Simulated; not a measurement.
# Starting-point dependence of the GW gap of Bi2Te2Se (R-3m)

One-shot GW is not self-consistent; how far does the start matter for Bi2Te2Se (R-3m)?

Main program and level: unnamed code; G0W0 on several functionals, plane waves, PAW.

This is a report of a sequence of runs, with most program output left out.

In doubt: masses and optical values from hybrid runs of this build are listed as unsure (steps 3, 4), which bears on the screening that GW takes from such a start.

**1. Starting point**

Symmetry: R-3m, No. 166, trigonal system. Conventional cell: a = 4.307 Å, b = 4.307 Å, c = 29.995 Å, α = 90.00°, β = 90.00°, γ = 120.00°. Nearest to Bi lie 3 Te at 3.04 Å and 3 Se at 3.08 Å. Nearest to Te lie 3 Bi at 3.04 Å. Nearest to Se lie 6 Bi at 3.08 Å. Farther neighbours and most contacts between anions are not listed.

Geometry: measured lattice cell, ions relaxed with r2SCAN; the structure entry is the Materials Project's. The runs that relaxed it are not among those shown. Spin-orbit coupling is left out unless a step names it. The default PAW set here is soft_2. Its files were made with PBE.

**2. G0W0 on r2SCAN**

G0W0 replaces the xc potential by the self-energy, built once from these orbitals. Only a window of levels is corrected, while the sums run over the empty bands that the input names.

This step: G0W0 on r2SCAN, plane waves, PAW.

File input.yaml:

```yaml
crystal:
  lattice:
    - [2.15335, 1.243237, 9.998467]
    - [-2.15335, 1.243237, 9.998467]
    - [0.0, -2.486474, 9.998467]
  atoms:
    - { symbol: Bi, position: [0.6058320132, 0.6058320132, 0.6058320132] }
    - { symbol: Bi, position: [0.3941679868, 0.3941679868, 0.3941679868] }
    - { symbol: Te, position: [0.2144078156, 0.2144078156, 0.2144078156] }
    - { symbol: Te, position: [0.7855921844, 0.7855921844, 0.7855921844] }
    - { symbol: Se, position: [0.0, 0.0, 0.0] }
kpoints:
  mp_grid: { grid: [4, 4, 4] }
hamiltonian:
  xc: r2scan
scf:
  occupations: { method: fixed }
gw:
  n_empty_bands: 443
  ecut_chi: 114
  qp_bands: [v2, c2]
  qp_kpoints: band_edges
  screening: { model: contour_deformation }
```

Started as:

```
> dft run input.yaml --threads 3 --pin off --max-ram 92160MiB --backend cuda --events-out ev --progress --plain --runs-dir out --devices 1 --max-vram 13GiB  # rebuilt from the run's record
```

Wall time 72 s (1 × NVIDIA H100 80GB HBM3 (shared by 6 runs) with 3 threads of AMD EPYC 7R13 (Zen 3), shared host); peak memory 3.4 GiB.

Numbers from this step:

```
bands summed                                 : 482
RPA ε∞ on this mesh (eigenvalues)            : 24.42, 24.42, 32.24
plane waves in the screening matrix          : 449
q-points in the mesh                         : 64
G0W0 gap on the mesh                         : 0.4387 eV
k of the valence top                         : 0, 0, 0
k of the conduction bottom                   : 0, 0, 0
starting gap on the mesh                     : 0.3518 eV
Z at the valence top                         : 0.7693
Z at the conduction bottom                   : 0.7871
least direct G0W0 gap on the computed points : 0.4387 eV
```

The gap on the mesh goes from 0.35 eV to 0.44 eV, a correction of +0.09 eV. Between the two edge states, bare exchange in place of the xc potential would open the gap by 3.14 eV, and correlation takes back 3.06 eV.

**3. G0W0 on HSE06**

One-shot GW remembers its start. Another functional's orbitals and levels show by how much.

This step: G0W0 on HSE06, plane waves, PAW.

input.yaml, as its differences from that of step 2:

```diff
@@ -14,3 +14,3 @@
 hamiltonian:
-  xc: r2scan
+  xc: hse06
 scf:
```

The job ended after 2.6 min (1 × NVIDIA H100 80GB HBM3 (shared by 6 runs) with 3 threads; peak memory 2.6 GiB; 4.2 min of CPU time).

Numbers from this step:

* bands summed: 482
* RPA ε∞ on this mesh (eigenvalues): 20.63, 20.63, 23.23
* plane waves in the screening matrix: 449
* q-points in the mesh: 64
* G0W0 gap on the mesh: 0.4763 eV
* k of the valence top: 0, 0, 0
* k of the conduction bottom: 0, 0, 0
* starting gap on the mesh: 0.4709 eV
* Z at the valence top: 0.7815
* Z at the conduction bottom: 0.7977
* least direct G0W0 gap on the computed points: 0.4763 eV

Against the run with 4×4×4 mesh, 443 empty bands, screening to 114 eV on r2SCAN, the gap moves by +0.04 eV, while the start moved by +0.12 eV.

**4. G0W0 on PBE0**

This step: G0W0 on PBE0, plane waves, PAW.

input.yaml, as its differences from that of step 3:

```diff
@@ -14,3 +14,3 @@
 hamiltonian:
-  xc: hse06
+  xc: pbe0
 scf:
```

Wall time 2.2 min (1 × NVIDIA H100 80GB HBM3 (shared by 6 runs) with 3 threads); peak memory 2.6 GiB.

Numbers from this step:

```yaml
bands_summed: 482
rpa_eps_infinity_on_this_mesh_eigenvalues: 14.28, 15.78, 15.78
plane_waves_in_the_screening_matrix: 449
g0w0_gap_on_the_mesh: 0.5887 eV
k_of_the_valence_top: 0, 0, 0
k_of_the_conduction_bottom: 0, 0, 0
starting_gap_on_the_mesh: 0.9783 eV
least_direct_g0w0_gap_on_the_computed_points: 0.5887 eV
```

Against the run with 4×4×4 mesh, 443 empty bands, screening to 114 eV on HSE06, the gap moves by +0.11 eV, while the start moved by +0.51 eV.

**5. Side by side**

All on the 4×4×4 mesh with 443 empty bands and screening to 114 eV. Times are wall times on 1 × NVIDIA H100 80GB HBM3 (shared by 6 runs) with 3 threads of AMD EPYC 7R13 (Zen 3), shared host, good to a factor of about two.

```
 start  starting gap (eV)  shift (eV)  G0W0 gap (eV)  RPA ε∞ (harmonic mean)  Z (valence, conduction)     time
r2SCAN               0.35       +0.09           0.44                   26.57               0.77, 0.79     72 s
 HSE06               0.47       +0.01           0.48                   21.43               0.78, 0.80  2.6 min
  PBE0               0.98       −0.39           0.59                   15.25               0.80, 0.81  2.2 min
```

The parts of the quasiparticle energy at the two band edges (eV; QP = start + Σx + Σc − Vxc):

```
   run               edge  start      Σx     Σc     Vxc     Z    QP
r2SCAN        valence top   9.06  -15.07   0.15  -14.73  0.77  8.87
r2SCAN  conduction bottom   9.41   -9.83  -2.90  -12.63  0.79  9.31
 HSE06        valence top   8.92  -15.07   0.16  -14.82  0.78  8.82
 HSE06  conduction bottom   9.39   -9.67  -2.95  -12.52  0.80  9.29
  PBE0        valence top   8.66  -15.17   0.20  -15.07  0.80  8.77
  PBE0  conduction bottom   9.64   -9.57  -2.97  -12.26  0.81  9.36
```

For a hybrid start, Vxc holds its share of exact exchange.

**6. Summary of results**

```
G0W0@r2SCAN  : 0.44 eV (start 0.35 eV)
G0W0@HSE06   : 0.48 eV (start 0.47 eV)
G0W0@PBE0    : 0.59 eV (start 0.98 eV)
known limits : not at the basis limit; mesh may overstate the screening; no spin-orbit coupling
```

What this shows: The starting gaps span 0.63 eV and the G0W0 gaps 0.15 eV. Between r2SCAN and PBE0, 0.15 eV of the 0.63 eV survives, 24 %. On PBE0 the correction is negative: that start lies above its own G0W0 value. The smallest correction, +0.01 eV, is on HSE06, the start nearest to reproducing itself. Bands and cutoff are finite, so the gap is not at the basis limit. The miss can reach some tenths of an eV and take either sign; the mesh is an error of its own. The program warns that the mesh is coarse for exact exchange, which bears on the hybrid start's gap. For the r2SCAN start: The RPA ε∞ on this mesh reaches over 25; with a narrow direct gap a coarse mesh can overstate it, and the correction is then too small. The many-body steps are scalar-relativistic: spin-orbit coupling is not in them.

[Paths, hosts, dates, memory and timing lines, banners, echoed tables and standing remarks are left out of the program output.]

[Logs are printed without paths, hosts, clocks, repeated set-up lines and the standing remarks that a program may print on its own settings, such as how far it seeks lower states.]

[Runs of the session that timed out or met a known fault of the program may be left out.]

[Cells called generated may have been cut or substituted from an entry of the Crystallography Open Database or the Materials Project.]

[Hosts, paths, dates, database ids (printed as entryN), source tags and the programs' standing remarks are cut or masked in the printed files.]
